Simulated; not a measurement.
# V_O (site 1) in KSbO3 (R-3), charge +1

Aim: the structure, spin and electronic states of V_O (site 1) in KSbO3 (R-3) with charge +1. The model is a cell of 40 host atoms with 1 O taken out.

Calculated with an electronic-structure code; plane-wave PAW DFT, r2SCAN; relaxation and single points of a defect supercell at fixed charge in a uniform background.

### 1. The starting structure

The cell holds 39 atoms: 8 K, 8 Sb and 23 O. Its edges and angles: a = 10.795 Å, b = 10.795 Å, c = 6.851 Å, α = 66.8°, β = 66.8°, γ = 60.0°. It derives from KSbO3 (space group R-3). Nearest the centre at fractional (0.519, 0.417, 0.687): Sb33 at 2.00 Å, Sb3 at 2.02 Å, O19 at 2.53 Å, K21 at 2.59 Å, O6 at 2.83 Å, O18 at 2.83 Å, K2 at 2.88 Å, O37 at 2.90 Å. The cell carries charge +1.

Coordinates:

```xyz
39
Lattice="-5.3974 9.3486 0.0000 -10.7948 0.0000 0.0000 -2.6987 1.5581 6.1013" Properties=species:S:1:pos:R:3 pbc="T T T"
K    -5.3974    3.1162    5.6432
K    -5.3974    3.1162    0.4581
Sb   -8.0961    4.6743    3.0014
Sb   -2.6987    1.5581    3.0999
O    -4.3045    1.2688    1.9125
O    -6.4903    4.9636    4.1888
O    -7.5437    3.0934    1.9125
O    -3.2511    3.1390    4.1888
O    -4.3440    4.9864    1.9125
O    -6.4508    1.2460    4.1888
K   -10.7948    3.1162    5.6432
K   -10.7948    3.1162    0.4581
Sb  -13.4935    4.6743    3.0014
Sb   -8.0961    1.5581    3.0999
O    -9.7019    1.2688    1.9125
O   -11.8877    4.9636    4.1888
O   -12.9411    3.0934    1.9125
O    -8.6485    3.1390    4.1888
O    -9.7414    4.9864    1.9125
O   -11.8482    1.2460    4.1888
K    -8.0961    7.7905    5.6432
K    -8.0961    7.7905    0.4581
Sb  -10.7948    9.3486    3.0014
Sb   -5.3974    6.2324    3.0999
O    -7.0032    5.9431    1.9125
O    -9.1890    9.6378    4.1888
O   -10.2424    7.7677    1.9125
O    -5.9498    7.8133    4.1888
O    -7.0427    9.6607    1.9125
K   -13.4935    7.7905    5.6432
K   -13.4935    7.7905    0.4581
Sb  -16.1922    9.3486    3.0014
Sb  -10.7948    6.2324    3.0999
O   -12.4006    5.9431    1.9125
O   -14.5864    9.6378    4.1888
O   -15.6398    7.7677    1.9125
O   -11.3472    7.8133    4.1888
O   -12.4401    9.6607    1.9125
O   -14.5469    5.9203    4.1888
```

The host's dielectric constants go in as inputs: (3.46, 3.46, 2.79) for the electrons alone, (8.47, 8.47, 6.13) with the ions, computed on the host (DFPT, PBEsol).

The cell's shortest repeat is 6.9 Å.

The total moment is held at 1 μB.

### 2. Relaxing the atoms, r2SCAN

Each atom starts 0.08 Å or so off its site in a random direction. Forces are taken at the zone centre alone. The cell holds 1 electron fewer than the neutral one, with a uniform background that keeps it neutral on the whole. The electron count is odd, so at least one spin is unpaired; this run locks the moment at 1 μB.

File qp1_M1.relax/input.yaml:

```yaml
crystal:
  lattice:
    - [-2.69870378, 4.67429206, -1.0e-08]
    - [-5.39740755, 0.0, 0.0]
    - [-2.69870378, 1.55809737, 6.10133521]
  atoms:
    - { symbol: K, position: [0.35836087, 0.35836087, 0.92491738] }
    - { symbol: K, position: [0.64163913, 0.64163913, 0.07508262] }
    - { symbol: Sb, position: [0.83602372, 0.83602372, 0.49192883] }
    - { symbol: Sb, position: [0.16397628, 0.16397628, 0.50807117] }
    - { symbol: O, position: [0.16696371, 0.55729748, 0.31345867] }
    - { symbol: O, position: [0.83303629, 0.44270252, 0.68654133] }
    - { symbol: O, position: [0.55729748, 0.96228014, 0.31345867] }
    - { symbol: O, position: [0.44270252, 0.03771986, 0.68654133] }
    - { symbol: O, position: [0.96228014, 0.16696371, 0.31345867] }
    - { symbol: O, position: [0.03771986, 0.83303629, 0.68654133] }
  supercell: [2, 2, 1]
  defects: [{ vacancy: 29 }]
total_charge: 1
basis:
  ecutwfc: 500
  xc_grid: 2
hamiltonian:
  xc: r2scan
kpoints:
  mp_grid: { grid: [1, 1, 1] }
magnetization:
  spin_polarized: true
  initial_magnetization: 1
  spin_locking: { lock_magnetization: hard }
scf:
  occupations: { method: fixed }
  max_iter: 80
output:
  forces: true
  charged_corrections: { epsilon: [3.46, 3.46, 2.79], static_epsilon: [8.47, 8.47, 6.13] }
relax:
  f_tol: 0.02
  max_steps: 80
  random_displacement: { amplitude: 0.08, seed: 6345 }
checkpoint:
  write: "../qp1_M1.relax.run"
  compress: false
  write_wavefunctions: true
  write_every: 100000
```

On the command line:

```console
dft run input.yaml --threads 4 --pin off --max-ram 6594MiB --backend cpu --events-out ev --progress --plain --runs-dir out
```

Numbers of over 12 decimals in the logs are rounded to 6 here.

The program printed:

```text
[... repeated set-up lines and file paths are left out, and long positions are rounded to six places ...]
Warning: This run holds its total moment fixed (magnetization.spin_locking.lock_magnetization: hard) and mixes its density by anderson or broyden (scf.mixing.algorithm, typed or taken by auto). [...]
Engine: dft, aarch64-unknown-linux-gnu
Pseudopotentials: kind: paw
Pseudopotential: K, paw, valence charge 9, recommended cutoff 500 eV (meta_gga), K.paw
Pseudopotential: Sb, paw, valence charge 15, recommended cutoff 500 eV (meta_gga), Sb.paw
Pseudopotential: O, paw, valence charge 6, recommended cutoff 500 eV (meta_gga), O.paw
Functional definition: r2SCAN
  parameter k0 = 0.174
  parameter k1 = 0.065
  parameter a1 = 4.9479
  exchange = r2scan_x(k0 = k0, k1 = k1, a1 = a1)
  correlation = r2scan_c
Crystal: 39 atoms, lattice volume = 615.724 Å³
Basis set: ecut = 500 eV, 15669 PW (Γ), exchange–correlation on 160×160×100 points (8 copies of the dense FFT grid, shifted against one another)
Bands: 204, of which v1, the nominal top of the filled ones, is band 165 counted from 1 (164 counted from 0)
Symmetry: 1 space group operations
k-points: 1
Non-local potential: K, projectors of the file, l = 0: 3, l = 1: 2, l = 2: 2
Non-local potential: Sb, projectors of the file, l = 0: 2, l = 1: 2, l = 2: 2, l = 3: 2
Non-local potential: O, projectors of the file, l = 0: 2, l = 1: 2, l = 2: 1
PAW form: soft (Blöchl's): semilocal exchange-correlation on the pseudo side does not see the compensation charge
PAW frozen core: K, regenerated for the run's functional (the file was generated under x = pbe(κ = 0.804, μ = 0.219515), c = pbe(β = 0.066725))
PAW frozen core: Sb, regenerated for the run's functional (the file was generated under x = pbe(κ = 0.804, μ = 0.219515), c = pbe(β = 0.066725))
PAW frozen core: O, regenerated for the run's functional (the file was generated under x = pbe(κ = 0.804, μ = 0.219515), c = pbe(β = 0.066725))
PAW one-centre angular grid: K, 302 points (default); XC on 160 Gauss nodes
PAW one-centre angular grid: Sb, 590 points (default); XC on 160 Gauss nodes
PAW one-centre angular grid: O, 302 points (default); XC on 160 Gauss nodes
Initial density: superposition of atomic densities (chi_scale 0.1, normalization cell, long waves kept (reshape's long-wave potential 0.26 eV rms))
Starting moments: Σ|m| = 1 μB on 39 of 39 sites
Initial wavefunctions: pseudopotential atomic-orbital guess
Functional: x = r2scan, c = r2scan; τ floored in thin density (d = 2e-4 eV/Å³)
SCF iter   1: F=—  HF=-77435.779422 eV  |F-HF|=—  |Δ(HF+E_count)|=         —  Δρ=3.78e-2 (↑3.56e-2 ↓3.78e-2)  dr2=4.64e1  dr2_τ=6.83e-1  dr2_m=7.56e-2  M=1.000 μB ∫|m|=1.022 μB  β_m=1.20  ethr=3.10e-3  ⟨swp⟩=4.0  Hψ=1333  notcnv=0  defer=72
preconditioner: auto → Resta (q_TF=auto, 2.458 Å⁻¹)  ε∞=3.2  [insulator: Δε(μ)=1.802 eV  Ē_g=15.264 eV  n_scr=150 (ndim 8)  ℏωp=22.8 eV  f_vac=0.054  ε∞_Penn≈3.2]
spin=Collinear: Resta preconditioning applied to the charge; magnetization (m = ρ↑ − ρ↓) channel mixes plain (no charge-response kernel on spin).
SCF iter   2: F=—  HF=-77428.347760 eV  |F-HF|=—  |Δ(HF+E_count)|=    7.43e0  Δρ=2.55e-2 (↑2.55e-2 ↓2.52e-2)  dr2=2.21e1  dr2_τ=7.46e-2  dr2_m=1.56e-3  M=1.000 μB ∫|m|=1.093 μB  β_m=1.20  ethr=3.10e-3  ⟨swp⟩=2.5  Hψ=625  notcnv=0  defer=74  κ⁻¹=1.0e0(r=1)
SCF iter   3: F=—  HF=-77422.959813 eV  |F-HF|=—  |Δ(HF+E_count)|=    5.39e0  Δρ=9.86e-3 (↑9.56e-3 ↓9.86e-3)  dr2=2.61e0  dr2_τ=2.11e-2  dr2_m=2.58e-3  M=1.000 μB ∫|m|=1.143 μB  β_m=1.20  ethr=3.10e-3  ⟨swp⟩=3.0  Hψ=742  notcnv=0  defer=75  κ⁻¹=6.2e-2(r=2)
SCF iter   4: F=—  HF=-77422.524765 eV  |F-HF|=—  |Δ(HF+E_count)|=   4.35e-1  Δρ=5.27e-3 (↑5.18e-3 ↓5.27e-3)  dr2=6.08e-1  dr2_τ=9.16e-3  dr2_m=5.28e-4  M=1.000 μB ∫|m|=1.130 μB  β_m=1.20  ethr=7.92e-4  ⟨swp⟩=2.5  Hψ=585  notcnv=0  defer=74  κ⁻¹=1.2e-2(r=3)
SCF iter   5: F=—  HF=-77422.495979 eV  |F-HF|=—  |Δ(HF+E_count)|=   2.88e-2  Δρ=2.66e-3 (↑2.66e-3 ↓2.53e-3)  dr2=1.55e-1  dr2_τ=2.20e-3  dr2_m=4.95e-4  M=1.000 μB ∫|m|=1.130 μB  β_m=1.20  ethr=1.85e-4  ⟨swp⟩=2.0  Hψ=476  notcnv=0  defer=75  κ⁻¹=1.2e-3(r=4)
SCF iter   6: F=—  HF=-77422.505495 eV  |F-HF|=—  |Δ(HF+E_count)|=   9.52e-3  Δρ=1.06e-3 (↑8.95e-4 ↓1.06e-3)  dr2=2.04e-2  dr2_τ=3.02e-4  dr2_m=7.61e-4  M=1.000 μB ∫|m|=1.137 μB  β_m=1.20  ethr=4.70e-5  ⟨swp⟩=3.5  Hψ=585  notcnv=0  defer=75  κ⁻¹=5.5e-4(r=5)
SCF iter   7: F=—  HF=-77422.511901 eV  |F-HF|=—  |Δ(HF+E_count)|=   6.41e-3  Δρ=5.32e-4 (↑5.31e-4 ↓5.32e-4)  dr2=5.39e-3  dr2_τ=1.04e-4  dr2_m=1.62e-5  M=1.000 μB ∫|m|=1.134 μB  β_m=1.20  ethr=6.19e-6  ⟨swp⟩=3.0  Hψ=698  notcnv=0  defer=75  κ⁻¹=9.8e-5(r=6)
SCF iter   8: F=—  HF=-77422.515373 eV  |F-HF|=—  |Δ(HF+E_count)|=   3.47e-3  Δρ=2.84e-4 (↑2.83e-4 ↓2.84e-4)  dr2=1.64e-3  dr2_τ=3.27e-5  dr2_m=8.65e-6  M=1.000 μB ∫|m|=1.133 μB  β_m=1.20  ethr=1.64e-6  ⟨swp⟩=2.0  Hψ=569  notcnv=0  defer=75  κ⁻¹=2.7e-5(r=7)
SCF iter   9: F=—  HF=-77422.516681 eV  |F-HF|=—  |Δ(HF+E_count)|=   1.31e-3  Δρ=9.42e-5 (↑9.36e-5 ↓9.42e-5)  dr2=2.07e-4  dr2_τ=2.72e-6  dr2_m=2.30e-6  M=1.000 μB ∫|m|=1.133 μB  β_m=1.20  ethr=4.99e-7  ⟨swp⟩=2.0  Hψ=651  notcnv=0  defer=75  κ⁻¹=5.5e-6(r=8)
SCF iter  10: F=—  HF=-77422.516816 eV  |F-HF|=—  |Δ(HF+E_count)|=   1.35e-4  Δρ=6.57e-5 (↑6.57e-5 ↓6.43e-5)  dr2=8.40e-5  dr2_τ=9.33e-7  dr2_m=2.66e-7  M=1.000 μB ∫|m|=1.133 μB  β_m=1.20  ethr=6.28e-8  ⟨swp⟩=2.5  Hψ=591  notcnv=0  defer=75  κ⁻¹=1.6e-6(r=8)
SCF iter  11: F=—  HF=-77422.516872 eV  |F-HF|=—  |Δ(HF+E_count)|=   5.62e-5  Δρ=2.85e-5 (↑2.79e-5 ↓2.85e-5)  dr2=1.71e-5  dr2_τ=2.55e-7  dr2_m=1.88e-7  M=1.000 μB ∫|m|=1.133 μB  β_m=1.20  ethr=2.55e-8  ⟨swp⟩=2.0  Hψ=523  notcnv=0  defer=75  κ⁻¹=5.5e-6(r=8)
SCF iter  12: F=-77422.516891 eV  HF=-77422.516888 eV  |F-HF|=3.08e-6  |Δ(HF+E_count)|=   1.59e-5  Δρ=1.32e-5 (↑1.32e-5 ↓1.29e-5)  dr2=3.42e-6  dr2_τ=6.19e-8  dr2_m=3.37e-8  M=1.000 μB ∫|m|=1.133 μB  ethr=3.04e-9  ⟨swp⟩=3.5  Hψ=1048  notcnv=0
SCF 1 converged in 12 iterations: F = -77422.516891 eV  dr2 = 3.42e-6
  greatest PAW one-centre occupation: 0.995 electrons in one spin orbital (limit 2), on the Sb atom at site 22 (counted from 0), in its partial waves of l = 2
relax step   1: F+E_penalty+E_count = -77422.51689102 eV  Δ(F+E_penalty+E_count) = +0.000e0 eV  max|allowed force component| = 4.174e0 eV/Å  Δτ_max = 0.0000 Å  (12 SCF iters, dr2 threshold 1.00e-5 eV, accepted)
[... the SCF cycles and remarks between the steps are left out from here to the last step ...]
[...]
SCF 11 converged in 2 iterations: F = -77424.807191 eV  dr2 = 2.80e-9
NSCF: frozen V_eff on 1 k-points
the band table was solved once a step of the walk had ended and its energy, with any forces and stress, was formed, with the checks that follow a solve (1402 applications of the Hamiltonian). They found nothing against the state; [...]
SCF converged after 2 iterations
Stability not checked: this state was not tested for a lower state beside it, because the mixer in use, unlike msr1, does not test its closes by its own steps (another_mixer; see scf.mixing.algorithm and scf.lower_state_search)
Magnetization: 1.0000 μB (165.0000 up, 164.0000 down)
Absolute magnetization: 1.1309 μB (∫|ρ↑−ρ↓|, with the PAW one-centre terms)
Spin contamination: 0.0045 ħ² per cell (⟨S²⟩ above its minimum at these occupations)
Per-site moments (μB) at R_I (Å): [(0.000440011, 1.050039), (0.00113863, 1.040410), (0.00228118, 0.790895), [... 36 left out ...]
Free energy (F): -77424.807191 eV
Harris-Foulkes:  -77424.807191 eV  (|F-HF|=5.53e-10)
Internal energy: -77424.807191 eV  (E = F + TS)
E sigma→0 (E₀):  -77424.807191 eV
Fermi energy:    6.752979 (↑ 6.752979, ↓ 4.932359) eV
--- Per-component energies (eV) ---
  E_band       = -2735.327607
  E_kinetic    = 7769.167388
  E_local      = -31145.131832  (includes V_loc(G=0)·N_el)
  E_nonlocal   = 4167.855873
  E_hartree    = 13073.159977
  E_xc         = -3776.278458
  E_vxc        = -4741.368060  (∫ρ·V_xc dr)
  E_paw        = -46874.288229  (= ΣΔE_a)
  E_vpaw       = -5232.340250  (= ΣTr[D̂ρ^β])
  E_aug_tail   = 0.023014  (compensation charges beyond the density's cutoff)
  E_vtau       = 300.147185  (kinetic-family band-sum trace: ∫τ·v_τ [+ j·A + Jᵃ·Aᵃ] dr)
  E_ewald      = -20641.059098
  E_core_change = 1.744174  (= ΣΔE_core)
  E_smearing   = -0.000000  (= −TS)
  E_closure    = -0.000000  (closes the sum)
  E_deformation_potential = 14.679568  (in the stress; not in F)
  Σ components = -77424.807191   (vs F -77424.807191, Δ=0.00e0)
--- Forces (eV/Å), atoms counted from 1 ---
  atom   1  K     -0.00288576     0.00466719    -0.00284678
  atom   2  K     -0.00573148     0.00232684     0.00300543
  atom   3  Sb     0.00483846     0.00428444     0.00766616
  atom   4  Sb    -0.00322168    -0.00127087    -0.00029429
  atom   5  O      0.00134977     0.00147538    -0.00177660
  atom   6  O      0.00893214     0.00051338     0.00304579
  atom   7  O     -0.00128669     0.00437286     0.00097841
  atom   8  O     -0.00054266    -0.00200793    -0.00154120
  atom   9  O      0.00400216     0.00010734    -0.00155291
  atom  10  O      0.00032683    -0.00269094    -0.00041160
  atom  11  K      0.00199791     0.00155374    -0.00019749
  atom  12  K     -0.00423081    -0.00461750    -0.00013272
  atom  13  Sb    -0.00017012     0.00471423    -0.00008024
  atom  14  Sb     0.00251044     0.00689255     0.00443147
  atom  15  O     -0.00606617    -0.00162710    -0.00038830
  atom  16  O      0.00158152    -0.00198914    -0.00228354
  atom  17  O     -0.00063589    -0.00171636     0.00279503
  atom  18  O     -0.00024167    -0.00816348    -0.00413937
  atom  19  O     -0.01061674     0.00783383    -0.00095040
  atom  20  O     -0.00127119     0.00055440    -0.00166630
  atom  21  K      0.00102893    -0.00032400    -0.00100630
  atom  22  K      0.00016409    -0.00261094     0.00074097
  atom  23  Sb    -0.00097179     0.00198199     0.00404143
  atom  24  Sb    -0.00951627    -0.01252273    -0.00300760
  atom  25  O      0.00717934     0.00080646    -0.00131184
  atom  26  O      0.00409669    -0.00108487    -0.00115736
  atom  27  O      0.00397773    -0.00036026     0.00151784
  atom  28  O     -0.00028887     0.00384137    -0.00199438
  atom  29  O      0.00142655     0.00203153     0.00379992
  atom  30  K      0.00263994     0.00073550    -0.00198763
  atom  31  K      0.00052892     0.00007170     0.00172925
  atom  32  Sb     0.00317393    -0.00512665    -0.00296340
  atom  33  Sb    -0.00100996    -0.00865880    -0.00656171
  atom  34  O     -0.00194614     0.00117337     0.00283049
  atom  35  O     -0.00244751    -0.00341974     0.00010642
  atom  36  O      0.00075057     0.00657046     0.00100369
  atom  37  O     -0.00257344     0.00669030     0.00261992
  atom  38  O     -0.00147634    -0.00436851    -0.00261860
  atom  39  O      0.00735360     0.00088846     0.00024149
  max |Σ_I F_I| component: 1.53e-3 eV/Å
--- Charged-cell corrections in eV (Makov–Payne, q = +1.000 e, ε = [8.470, 8.470, 6.130]) ---
  F (periodic)     = -77424.807191  (uncorrected; the corrections below are reported, never added to it)
  E_corr1          = +0.314254  (monopole, q²α_M/2ε̄L, of the cell on which ε is isotropic)
  F Makov-Payne    = -77424.492937  (F + E_corr1; no measured alignment; for a localised charge, not one spread in a band: unchecked)
  no potential alignment in this run, which stands beside a crystal: run the host's input off dft write-host-input, and read the two finished runs by dft place-levels (neither reads a slab, a wire or a sheet, whose cell leaves a vacuum)
--- Band table (eV) ---
  k-point 0 ↑: bands = ["-24.0533", "-24.0022", "-23.8969", "-23.8207", [... 196 left out ...] "15.0436", "15.1537", "15.2956", "15.5465"]
  k-point 0 ↓: bands = ["-24.0458", "-23.9984", "-23.8932", "-23.8156", [... 196 left out ...] "15.0647", "15.1813", "15.3229", "15.6227"]
--- Relaxed structure (10 steps of the walk, 9 accepted, 0 SCFs on fresh bases) ---
  F+E_penalty+E_count = -77424.80719066 eV   max|allowed force component| = 1.256e-2 eV/Å
  atoms:
    - { symbol: K, position: [0.182977, 0.176052, 0.924587] }
    - { symbol: K, position: [0.316840, 0.312710, 0.071445] }
    - { symbol: Sb, position: [0.407468, 0.415673, 0.457399] }
    - { symbol: Sb, position: [0.081511, 0.082744, 0.509029] }
    - { symbol: O, position: [0.084161, 0.278581, 0.314109] }
    - { symbol: O, position: [0.429996, 0.228350, 0.682600] }
    - { symbol: O, position: [0.267539, 0.484018, 0.292472] }
    - { symbol: O, position: [0.218325, 0.021718, 0.690516] }
    - { symbol: O, position: [0.479890, 0.082684, 0.316277] }
    - { symbol: O, position: [0.024844, 0.414742, 0.683201] }
    - { symbol: K, position: [0.170963, 0.681435, 0.920560] }
    - { symbol: K, position: [0.322022, 0.818448, 0.084097] }
    - { symbol: Sb, position: [0.413951, 0.919733, 0.500820] }
    - { symbol: Sb, position: [0.074221, 0.587242, 0.505686] }
    - { symbol: O, position: [0.084740, 0.778219, 0.312427] }
    - { symbol: O, position: [0.414177, 0.724001, 0.704169] }
    - { symbol: O, position: [0.278893, 0.980269, 0.318110] }
    - { symbol: O, position: [0.228095, 0.516805, 0.668434] }
    - { symbol: O, position: [0.482823, 0.566238, 0.339180] }
    - { symbol: O, position: [0.017831, 0.918204, 0.685583] }
    - { symbol: K, position: [0.682262, 0.177947, 0.919781] }
    - { symbol: K, position: [0.823955, 0.322179, 0.077685] }
    - { symbol: Sb, position: [0.920271, 0.416216, 0.494086] }
    - { symbol: Sb, position: [0.587471, 0.078631, 0.501806] }
    - { symbol: O, position: [0.579306, 0.277782, 0.290402] }
    - { symbol: O, position: [0.915166, 0.222175, 0.686474] }
    - { symbol: O, position: [0.778169, 0.481892, 0.320916] }
    - { symbol: O, position: [0.723364, 0.024870, 0.677120] }
    - { symbol: O, position: [0.983688, 0.084185, 0.310141] }
    - { symbol: K, position: [0.678625, 0.680985, 0.931563] }
    - { symbol: K, position: [0.815550, 0.823050, 0.073997] }
    - { symbol: Sb, position: [0.920551, 0.920021, 0.487768] }
    - { symbol: Sb, position: [0.584640, 0.583870, 0.523008] }
    - { symbol: O, position: [0.579490, 0.776271, 0.324478] }
    - { symbol: O, position: [0.915331, 0.724703, 0.687196] }
    - { symbol: O, position: [0.781794, 0.980037, 0.308546] }
    - { symbol: O, position: [0.727153, 0.515547, 0.699634] }
    - { symbol: O, position: [0.971768, 0.589096, 0.317862] }
    - { symbol: O, position: [0.516623, 0.921364, 0.691753] }
```

Elapsed: 2 min, on 4 threads of Arm Neoverse V2, shared host; peak memory 1.5 GiB.

The steps of the relaxation:

```csv
step,energy less that of the first step (eV),largest force component (eV/Å)
1,0.0000,4.1738
2,-1.6898,1.5427
3,-2.1826,0.2657
4,-2.2698,0.1323
5,-2.2690,0.2982
6,-2.2878,0.0816
7,-2.2899,0.0429
8,-2.2899,0.0558
9,-2.2903,0.0126
10,-2.2903,0.0126
```

Relaxation step 5 was tried and not accepted.

The atoms that moved most (Å, from the sites as typed, ahead of the random displacement, the mean shift of all atoms taken out):

```csv
atom,dx,dy,dz,length
Sb3,0.174,-0.149,-0.209,0.310
O7,0.084,-0.133,-0.127,0.202
O19,0.106,0.060,0.158,0.200
O6,-0.139,0.124,-0.023,0.187
O25,0.093,-0.071,-0.139,0.182
Sb33,-0.076,0.052,0.092,0.131
O16,-0.065,0.009,0.109,0.127
K2,0.118,-0.039,-0.021,0.126
```

The relaxed structure:

```xyz
39
Lattice="-5.3974 9.3486 0.0000 -10.7948 0.0000 0.0000 -2.6987 1.5581 6.1013" Properties=species:S:1:pos:R:3 pbc="T T T"
K    -5.3832    3.1512    5.6412
K    -5.2786    3.0733    0.4359
Sb   -7.9208    4.5219    2.7907
Sb   -2.7069    1.5551    3.1058
O    -4.3092    1.2762    1.9165
O    -6.6280    5.0834    4.1648
O    -7.4582    2.9568    1.7845
O    -3.2763    3.1169    4.2131
O    -4.3363    4.9791    1.9297
O    -6.4549    1.2967    4.1684
K   -10.7630    3.0326    5.6166
K   -10.8000    3.1415    0.5131
Sb  -13.5142    4.6502    3.0557
Sb   -8.1045    1.4818    3.0854
O    -9.7013    1.2790    1.9062
O   -11.9513    4.9691    4.2964
O   -12.9456    3.1029    1.9409
O    -8.6138    3.1739    4.0783
O    -9.6338    5.0422    2.0694
O   -11.8583    1.2349    4.1830
K    -8.0856    7.8113    5.6119
K    -8.1347    7.8238    0.4740
Sb  -10.7934    9.3731    3.0146
Sb   -5.3739    6.2739    3.0617
O    -6.9091    5.8682    1.7718
O    -9.1904    9.6251    4.1884
O   -10.2681    7.7748    1.9580
O    -6.0001    7.8174    4.1313
O    -7.0551    9.6793    1.8923
K   -13.5279    7.7956    5.6838
K   -13.4862    7.7395    0.4515
Sb  -16.2164    9.3658    2.9760
Sb  -10.8698    6.2805    3.1910
O   -12.3831    5.9230    1.9797
O   -14.6180    9.6278    4.1928
O   -15.6316    7.7894    1.8825
O   -11.3781    7.8880    4.2687
O   -12.4620    9.5799    1.9394
O   -14.6012    5.9075    4.2206
```

The largest force component ends at 0.0126 eV/Å, within the tolerance of 0.02 eV/Å. The energy fell by 2.29 eV, counted from the randomly displaced start.

Neighbours of the ideal centre at the end:

```csv
atom,distance (Å)
Sb33,2.021
Sb3,2.328
O19,2.345
K21,2.595
O6,2.657
O18,2.800
K2,2.924
O16,2.961
O37,2.974
```

(Part 1 of 2 ends here.)

[Logs are printed without paths, hosts, clocks, repeated set-up lines and the standing remarks that a program may print on its own settings, such as how far it seeks lower states.]

[Hosts, paths, dates, database ids (printed as entryN), source tags and the programs' standing remarks are cut or masked in the printed files.]

[A defect's name tells the site on which it was built; relaxed atoms can leave that site.]

[For some hosts the program warned that the k-mesh of the response run may be too coarse for force constants and the static dielectric constant; such warnings are not shown here.]
